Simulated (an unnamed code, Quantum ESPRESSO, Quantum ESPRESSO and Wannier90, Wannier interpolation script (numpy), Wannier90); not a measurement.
# AlFe3: intrinsic Hall effects

How large a transverse current does the Berry curvature of AlFe3 drive, and how does it follow the filling?

Method: PBE, plane waves, spinors with spin–orbit coupling; Wannier interpolation, in Quantum ESPRESSO and Wannier90.

## (1) Set-up

The structure is cubic, space group Fm-3m (No. 225). Conventional cell: a = 5.774 Å, b = 5.774 Å, c = 5.774 Å, α = 90.00°, β = 90.00°, γ = 90.00°. Al has 8 Fe at 2.50 Å nearest. Nearest to Fe lie 8 Fe at 2.50 Å. Fe has 4 Al at 2.50 Å and 4 Fe at 2.50 Å nearest. Farther neighbours are not listed.

The cell is taken from the Materials Project. The cell comes from a database of computed structures and need not be a phase that has been made.

## (2) Self-consistent run

Anomalous and spin Hall currents need spin–orbit coupling here, so the states are spinors from the start. The run fixes the density and the energy scale for the windows of the Wannier step. With the coupling on, the direction of the moments lowers the symmetry and decides which components may be finite.

Starting order: parallel moments, majority spin along (0.71, 0.71, 0.00).

File scf.in:

```
&control
  calculation = 'scf', prefix = 'w', outdir = './tmp', pseudo_dir = './pseudo'
/
&system
  ibrav = 0, nat = 4, ntyp = 2
  ecutwfc = 77
  occupations = 'smearing', smearing = 'fd', degauss = 0.003675
  nbnd = 89
  noncolin = .true., lspinorb = .true.
  starting_magnetization(2) = 0.263, angle1(2) = 90.0000, angle2(2) = 45.0000
/
&electrons
  conv_thr = 1e-09, mixing_beta = 0.4, mixing_mode = 'plain', electron_maxstep = 100
/
CELL_PARAMETERS angstrom
 0.00000000 2.88714215 2.88714215
 2.88714215 0.00000000 2.88714215
 2.88714215 2.88714215 0.00000000
ATOMIC_SPECIES
 Al 1.0 Al.upf
 Fe 1.0 Fe.upf
ATOMIC_POSITIONS crystal
 Al 0.00000000 0.00000000 0.00000000
 Fe 0.50000000 0.50000000 0.50000000
 Fe 0.25000000 0.25000000 0.25000000
 Fe 0.75000000 0.75000000 0.75000000
K_POINTS automatic
 6 6 6 0 0 0
```

Started as:

```console
OMP_NUM_THREADS=1 mpirun -n 8 pw.x -nk 8 -in scf.in > scf.out
```

The log of the run:

```text
[excerpt: banner, timings and solver notes left out]
Program PWSCF v.7.5 starts
     bravais-lattice index     =            0
     lattice parameter (alat)  =       7.7158  a.u.
     unit-cell volume          =     324.8113 (a.u.)^3
     number of atoms/cell      =            4
     number of atomic types    =            2
     number of electrons       =        51.00
     number of Kohn-Sham states=           89
     kinetic-energy cutoff     =      77.0000  Ry
     charge density cutoff     =     308.0000  Ry
     scf convergence threshold =      1.0E-09
     mixing beta               =       0.4000
     number of iterations used =            8  plain     mixing
     Exchange-correlation= PBE
                           (   1   4   3   4   0   0   0)
     Noncollinear calculation with spin-orbit
     celldm(1)=   7.715819  celldm(2)=   0.000000  celldm(3)=   0.000000
     celldm(4)=   0.000000  celldm(5)=   0.000000  celldm(6)=   0.000000
     crystal axes: (cart. coord. in units of alat)
               a(1) = (   0.000000   0.707107   0.707107 )
               a(2) = (   0.707107   0.000000   0.707107 )
               a(3) = (   0.707107   0.707107   0.000000 )
     reciprocal axes: (cart. coord. in units 2 pi/alat)
               b(1) = ( -0.707107  0.707107  0.707107 )
               b(2) = (  0.707107 -0.707107  0.707107 )
               b(3) = (  0.707107  0.707107 -0.707107 )
     PseudoPot. # 1 for Al read from file:
     ./pseudo/Al.upf
     Pseudo is Norm-conserving + core correction, Zval =  3.0
     Generated using ONCVPSP code by D. R. Hamann
     PseudoPot. # 2 for Fe read from file:
     ./pseudo/Fe.upf
     Pseudo is Norm-conserving + core correction, Zval = 16.0
     Generated using ONCVPSP code by D. R. Hamann
     atomic species   valence    mass     pseudopotential
     Al                3.00     1.00000     Al( 1.00)
     Fe               16.00     1.00000     Fe( 1.00)
      8 Sym. Ops., with inversion, found
   Cartesian axes
     site n.     atom                  positions (alat units)
         1        Al     tau(   1) = (   0.0000000   0.0000000   0.0000000  )
         2        Fe     tau(   2) = (   0.7071068   0.7071068   0.7071068  )
         3        Fe     tau(   3) = (   0.3535534   0.3535534   0.3535534  )
         4        Fe     tau(   4) = (   1.0606602   1.0606602   1.0606602  )
     number of k points=    46  Fermi-Dirac smearing, width (Ry)=  0.0037
                       cart. coord. in units 2pi/alat
[... cut ...]
    14.2306  14.4398  14.5621  14.6062  14.7108  14.7458  14.7899  14.9697
    15.2331  15.3408  15.5659  15.5854  15.6421  15.6966  16.3653  16.9829
    17.0446  17.2420  17.5363  17.7256  17.7462  17.8704  21.7839  21.8359
    22.7320  22.7782  24.9921  25.2448  25.5580  25.7399  28.3397  28.5461
    29.5828  29.8173  30.0404  30.0720  30.3671  30.4932  31.6037  31.7135
    32.8583  33.0114  33.0753  33.1464  33.5450  33.6059  35.0039  35.2060
    35.7137
          k = 0.7071-0.0000 0.2357 (  3730 PWs)   bands (ev):
   -72.3165 -72.0551 -72.0531 -69.7350 -69.7328 -69.5964 -39.1268 -38.8939
   -38.8733 -38.6564 -38.4388 -38.4371 -37.9332 -37.6830 -37.6748 -36.0570
   -36.0383 -35.9451 -35.6037 -35.5979 -35.4806 -35.2448 -35.2374 -35.0870
     9.6576   9.9667  10.6715  11.0049  11.2997  11.7393  12.0602  12.2767
    12.6377  12.7481  12.8139  13.2197  13.4351  13.5819  14.0768  14.1891
    14.2338  14.4397  14.5581  14.6079  14.7163  14.7413  14.7953  14.9682
    15.2330  15.3382  15.5515  15.5884  15.6516  15.6974  16.3658  16.9761
    17.0517  17.2432  17.5369  17.7258  17.7446  17.8698  21.7838  21.8361
    22.7318  22.7783  24.9921  25.2447  25.5580  25.7399  28.3397  28.5461
    29.5828  29.8173  30.0404  30.0719  30.3671  30.4932  31.6038  31.7134
    32.8587  33.0112  33.0736  33.1478  33.5450  33.6059  35.0039  35.2061
    35.7139
     the Fermi energy is    15.8445 ev
!    total energy              =    -756.61659003 Ry
     estimated scf accuracy    <          2.1E-10 Ry
     smearing contrib. (-TS)   =      -0.00182025 Ry
     internal energy E=F+TS    =    -756.61476978 Ry
     The total energy is F=E-TS. E is the sum of the following terms:
     one-electron contribution =    -397.60888560 Ry
     hartree contribution      =     226.52628744 Ry
     xc contribution           =    -108.97083516 Ry
     ewald contribution        =    -476.56133647 Ry
     total magnetization       =     4.54     4.54     0.00 Bohr mag/cell
     absolute magnetization    =     7.18 Bohr mag/cell
     convergence has been achieved in  14 iterations
     XML data file, charge density, pseudopotentials, collected wavefunctions
     Called by init_run:
     Called by electrons:
     Called by c_bands:
     Called by *egterg:
     Called by h_psi:
                                        0.00s GPU  (     322 calls)
     General routines
     Parallel routines
=------------------------------------------------------------------------------=
   JOB DONE.
=------------------------------------------------------------------------------=
=------------------------------------------------------------------------------=
   JOB DONE.
=------------------------------------------------------------------------------=
```

The job ended after 2.1 min (8 MPI ranks of Arm Neoverse V2, shared host; 17 min of CPU time).

This step gave:

```yaml
fermi_energy: 15.84 eV
magnetization: 4.54, 4.54, 0 μB
absolute_magnetization: 7.18 μB
```

Spin moment in the sphere by atom:

| atom | x (μB) | y (μB) | z (μB) | size |
| --- | --- | --- | --- | --- |
| Al1 | -0.07 | -0.07 | 0.00 | 0.10 |
| Fe2 | 1.75 | 1.75 | 0.00 | 2.47 |
| Fe3 | 1.52 | 1.52 | 0.00 | 2.14 |
| Fe4 | 1.52 | 1.52 | 0.00 | 2.14 |

The run ends ferromagnetic, in the typed pattern.

## (3) States along a path

A path that lies mostly off the mesh serves as the test of the interpolation.

File bands.in:

```
&control
  calculation = 'bands', prefix = 'w', outdir = './tmp', pseudo_dir = './pseudo', verbosity = 'low'
/
&system
  ibrav = 0, nat = 4, ntyp = 2
  ecutwfc = 77
  occupations = 'smearing', smearing = 'fd', degauss = 0.003675
  nbnd = 89
  noncolin = .true., lspinorb = .true.
  starting_magnetization(2) = 0.263, angle1(2) = 90.0000, angle2(2) = 45.0000
/
&electrons
  conv_thr = 1e-09, mixing_beta = 0.4, mixing_mode = 'plain', electron_maxstep = 100, diago_full_acc = .true.
/
CELL_PARAMETERS angstrom
 0.00000000 2.88714215 2.88714215
 2.88714215 0.00000000 2.88714215
 2.88714215 2.88714215 0.00000000
ATOMIC_SPECIES
 Al 1.0 Al.upf
 Fe 1.0 Fe.upf
ATOMIC_POSITIONS crystal
 Al 0.00000000 0.00000000 0.00000000
 Fe 0.50000000 0.50000000 0.50000000
 Fe 0.25000000 0.25000000 0.25000000
 Fe 0.75000000 0.75000000 0.75000000
K_POINTS crystal_b
6
 0.00000000 0.00000000 0.00000000 10
 0.50000000 0.00000000 0.50000000 10
 0.62500000 0.25000000 0.62500000 10
 0.37500000 0.37500000 0.75000000 10
 0.00000000 0.00000000 0.00000000 10
 0.50000000 0.50000000 0.50000000 10
```

Started as:

```console
OMP_NUM_THREADS=1 mpirun -n 8 pw.x -nk 8 -in bands.in > bands.out
```

The log of the run:

```text
[excerpt: banner, timings and solver notes left out]
[banner, memory and clock lines left out]
     bravais-lattice index     =            0
     lattice parameter (alat)  =       7.7158  a.u.
     unit-cell volume          =     324.8113 (a.u.)^3
     number of atoms/cell      =            4
     number of atomic types    =            2
     number of electrons       =        51.00
     number of Kohn-Sham states=           89
     kinetic-energy cutoff     =      77.0000  Ry
     charge density cutoff     =     308.0000  Ry
     Exchange-correlation= PBE
[...]
14.4089  14.4322  14.4944  14.5210  14.5487  14.7323  14.7547  14.9121
    14.9306  15.3604  15.5950  15.7644  15.7958  17.2399  17.2423  17.5239
    17.5357  17.5968  20.2059  20.2614  20.4463  20.4598  21.0441  21.0757
    21.1818  21.6005  21.6381  21.7109  23.9818  24.8462  27.4041  27.4379
    27.5964  27.6247  29.8107  29.8655  30.1937  30.2665  30.2748  30.2884
    30.4700  30.5230  35.2527  35.2954  35.3367  35.3816  36.7564  37.1551
    37.1842
     XML data file, pseudopotentials, collected wavefunctions
                                        0.00s GPU  (     312 calls)
                                        0.00s GPU  (     312 calls)
```

The job ended after 78 s (8 MPI ranks).

## (4) Non-self-consistent run

This interface needs every point of a uniform mesh, without symmetry, and many empty states for the outer window.

File nscf.in:

```
&control
  calculation = 'nscf', prefix = 'w', outdir = './tmp', pseudo_dir = './pseudo', verbosity = 'low'
/
&system
  ibrav = 0, nat = 4, ntyp = 2
  ecutwfc = 77
  occupations = 'smearing', smearing = 'fd', degauss = 0.003675
  nbnd = 150
  noncolin = .true., lspinorb = .true.
  starting_magnetization(2) = 0.263, angle1(2) = 90.0000, angle2(2) = 45.0000
  nosym = .true., noinv = .true.
/
&electrons
  conv_thr = 1e-09, mixing_beta = 0.4, mixing_mode = 'plain', electron_maxstep = 100, diago_full_acc = .true.
/
CELL_PARAMETERS angstrom
 0.00000000 2.88714215 2.88714215
 2.88714215 0.00000000 2.88714215
 2.88714215 2.88714215 0.00000000
ATOMIC_SPECIES
 Al 1.0 Al.upf
 Fe 1.0 Fe.upf
ATOMIC_POSITIONS crystal
 Al 0.00000000 0.00000000 0.00000000
 Fe 0.50000000 0.50000000 0.50000000
 Fe 0.25000000 0.25000000 0.25000000
 Fe 0.75000000 0.75000000 0.75000000
K_POINTS crystal
64
 0.0000000000 0.0000000000 0.0000000000 0.01562500
 0.0000000000 0.0000000000 0.2500000000 0.01562500
 0.0000000000 0.0000000000 0.5000000000 0.01562500
 ... (the rest of the uniform mesh)
```

Started as:

```console
OMP_NUM_THREADS=1 mpirun -n 8 pw.x -nk 8 -in nscf.in > nscf.out
```

The log of the run:

```text
[excerpt: banner, timings and solver notes left out]
[banner, memory and clock lines left out]
     bravais-lattice index     =            0
     lattice parameter (alat)  =       7.7158  a.u.
     unit-cell volume          =     324.8113 (a.u.)^3
     number of atoms/cell      =            4
     number of atomic types    =            2
     number of electrons       =        51.00
     number of Kohn-Sham states=          150
     kinetic-energy cutoff     =      77.0000  Ry
     charge density cutoff     =     308.0000  Ry
[...]
48.4982  48.8072  49.2521  49.2852  49.4572  49.4861  50.5335  51.0467
    51.2935  51.3203  51.5576  51.5825  52.1944  52.3984  54.1588  54.2205
    54.6220  54.6698  54.7304  54.9373  55.8005  55.8230  55.9437  55.9663
    56.4079  56.7154  59.2512  59.2995  59.6101  59.6511  59.9246  60.0759
    60.0761  60.1022  60.4222  60.5175  60.5227  60.8257
     the Fermi energy is    15.7731 ev
     (compare with:    15.8445 eV, computed in scf)
     XML data file, pseudopotentials, collected wavefunctions
                                        0.00s GPU  (     294 calls)
                                        0.00s GPU  (     294 calls)
```

Elapsed: 2.7 min, on 8 MPI ranks; 22 min of CPU time.

## (5) The interface to Wannier90

Overlaps between neighbouring points give spreads and the position operator; the spin matrices serve the spin current.

File pw2wan.in:

```
&inputpp
  outdir = './tmp', prefix = 'w', seedname = 'w'
  write_mmn = .true., write_amn = .true., write_spn = .true., spn_formatted = .true.
/
```

Started as:

```console
OMP_NUM_THREADS=1 mpirun -n 8 pw2wannier90.x -in pw2wan.in > pw2wannier90.out
```

The log of the run:

```text
[excerpt: banner, timings and solver notes left out]
[banner, memory and clock lines left out]
     Reading nscf_save data
     ./tmp/w.save/
     IMPORTANT: XC functional enforced from input :
     Exchange-correlation= PBE
                           (   1   4   3   4   0   0   0)
     Any further DFT definition will be discarded
     Please, verify this is what you really want
     Reading collected, re-writing distributed wavefunctions
      Spin CASE ( non-collinear )
  Wannier mode is: standalone
  -----------------
  *** Reading nnkp
  -----------------
[...]
0.000000    0.000000    0.000000  1  1  1    1.000000
[... cut ...]
  *** Compute  A projections
  Number of local k points =       64
  AMN calculated
  ---------------
  *** Compute  M
  ---------------
  Number of local k points =       64
  MMN calculated
  ------------------
  *** Compute  Spin
  ------------------
  Number of local k points =       64
  SPIN calculated
  *** Orbital terms are not computed
  *** SHC terms are not computed
  ----------------
  *** Write bands
  ----------------
  *** Plot info is not printed
  *** Parity info is not printed
  ------------
  *** Stop pp
  ------------
     Internal routines:
     Internal routines:
```

Elapsed: 40 s, on 8 MPI ranks.

## (6) Wannier90

The subspace is chosen for smoothness across the zone with the frozen states kept; with no localisation steps the functions are the projections of the trial orbitals on that subspace.

File w.win:

```
num_wann = 62
num_bands = 126
exclude_bands = 1-24
dis_win_max = 59.04
dis_froz_max = 18.84
dis_num_iter = 100
dis_conv_tol = 1e-7
dis_mix_ratio = 0.8
num_iter = 0
conv_tol = 1e-6
conv_window = 4
num_print_cycles = 50
guiding_centres = true
spinors = true
spn_formatted = true
write_u_matrices = true
begin projections
f=0.000000,0.000000,0.000000:s;p
f=0.500000,0.500000,0.500000:s;p;d
f=0.250000,0.250000,0.250000:s;p;d
f=0.750000,0.750000,0.750000:s;p;d
end projections
begin unit_cell_cart
ang
 0.00000000 2.88714215 2.88714215
 2.88714215 0.00000000 2.88714215
 2.88714215 2.88714215 0.00000000
end unit_cell_cart
begin atoms_frac
Al 0.00000000 0.00000000 0.00000000
Fe 0.50000000 0.50000000 0.50000000
Fe 0.25000000 0.25000000 0.25000000
Fe 0.75000000 0.75000000 0.75000000
end atoms_frac
mp_grid = 4 4 4
begin kpoints
 0.0000000000 0.0000000000 0.0000000000
 0.0000000000 0.0000000000 0.2500000000
 0.0000000000 0.0000000000 0.5000000000
 ... (the rest of the uniform mesh)
end kpoints
```

Started as:

```console
OMP_NUM_THREADS=1 mpirun -n 8 wannier90.x w > wannier90.out
```

The log of the run:

```text
[excerpt: banners, tables of k-points and intermediate centres left out]
                                    SYSTEM
                                    ------
                              Lattice Vectors (Ang)
                    a_1     0.000000   2.887142   2.887142
                    a_2     2.887142   0.000000   2.887142
                    a_3     2.887142   2.887142   0.000000
                   Unit Cell Volume:      48.13207  (Ang^3)
                        Reciprocal-Space Vectors (Ang^-1)
                    b_1    -1.088132   1.088132   1.088132
                    b_2     1.088132  -1.088132   1.088132
                    b_3     1.088132   1.088132  -1.088132
 *----------------------------------------------------------------------------*
 |   Site       Fractional Coordinate          Cartesian Coordinate (Ang)     |
 +----------------------------------------------------------------------------+
 | al   1   0.00000   0.00000   0.00000   |    0.00000   0.00000   0.00000    |
 | fe   1   0.50000   0.50000   0.50000   |    2.88714   2.88714   2.88714    |
 | fe   2   0.25000   0.25000   0.25000   |    1.44357   1.44357   1.44357    |
 | fe   3   0.75000   0.75000   0.75000   |    4.33071   4.33071   4.33071    |
 *----------------------------------------------------------------------------*
[... cut ...]
  WF centre and spread   44  (  1.443576,  1.443576,  1.443571 )     0.57492651
  WF centre and spread   45  (  4.330715,  4.330715,  4.330712 )     1.68855019
  WF centre and spread   46  (  4.330711,  4.330711,  4.330712 )     1.68855019
  WF centre and spread   47  (  4.330802,  4.330802,  4.330687 )     1.74057878
  WF centre and spread   48  (  4.330625,  4.330625,  4.330687 )     1.74057878
  WF centre and spread   49  (  4.330726,  4.330635,  4.330710 )     1.74057303
  WF centre and spread   50  (  4.330700,  4.330792,  4.330710 )     1.74057303
  WF centre and spread   51  (  4.330635,  4.330726,  4.330710 )     1.74057303
  WF centre and spread   52  (  4.330792,  4.330700,  4.330710 )     1.74057303
  WF centre and spread   53  (  4.330706,  4.330706,  4.330710 )     0.57580541
  WF centre and spread   54  (  4.330720,  4.330720,  4.330710 )     0.57580541
  WF centre and spread   55  (  4.330709,  4.330714,  4.330712 )     0.57492805
  WF centre and spread   56  (  4.330717,  4.330713,  4.330712 )     0.57492805
  WF centre and spread   57  (  4.330714,  4.330709,  4.330712 )     0.57492805
  WF centre and spread   58  (  4.330713,  4.330717,  4.330712 )     0.57492805
  WF centre and spread   59  (  4.330721,  4.330721,  4.330713 )     0.57579975
  WF centre and spread   60  (  4.330705,  4.330705,  4.330713 )     0.57579975
  WF centre and spread   61  (  4.330719,  4.330719,  4.330713 )     0.57492651
  WF centre and spread   62  (  4.330708,  4.330708,  4.330713 )     0.57492651
  Sum of centres and spreads (155.905676,155.905676,155.905676 )    70.60192434
         Spreads (Ang^2)       Omega I      =    38.802044800
        ================       Omega D      =     0.000954660
                               Omega OD     =    31.798924880
    Final Spread (Ang^2)       Omega Total  =    70.601924339
 Writing checkpoint file w.chk... done
 *---------------------------------------------------------------------------*
 |                               PLOTTING                                    |
 *---------------------------------------------------------------------------*
 *===========================================================================*
 *===========================================================================*
 All done: wannier90 exiting
```

Wannier90's subspace iteration was stopped at its cap, which is common practice; the check of the interpolation is the first test of the model.

Numbers from this step:

| Quantity | Value |
| --- | --- |
| gauge-invariant spread | 38.80 Å² |
| diagonal spread | 9.55e-4 Å² |
| off-diagonal spread | 31.80 Å² |
| total spread | 70.60 Å² |

(Part 1 of 3 ends here.)

[Logs and program files are shortened in this print: banners, set-up blocks, solver, clock and traceback lines can be left out without a mark of their own.]

[Logs are printed without paths, hosts, clocks, repeated set-up lines and the standing remarks that a program may print on its own settings, such as how far it seeks lower states.]

[Hosts, paths, dates, database ids (printed as entryN), source tags and the programs' standing remarks are cut or masked in the printed files.]

[Where a cell is said to come from a database of computed structures, the database is the Materials Project.]

[Lattice constants of own cells that a recipe calls measured were typed without a cited source.]
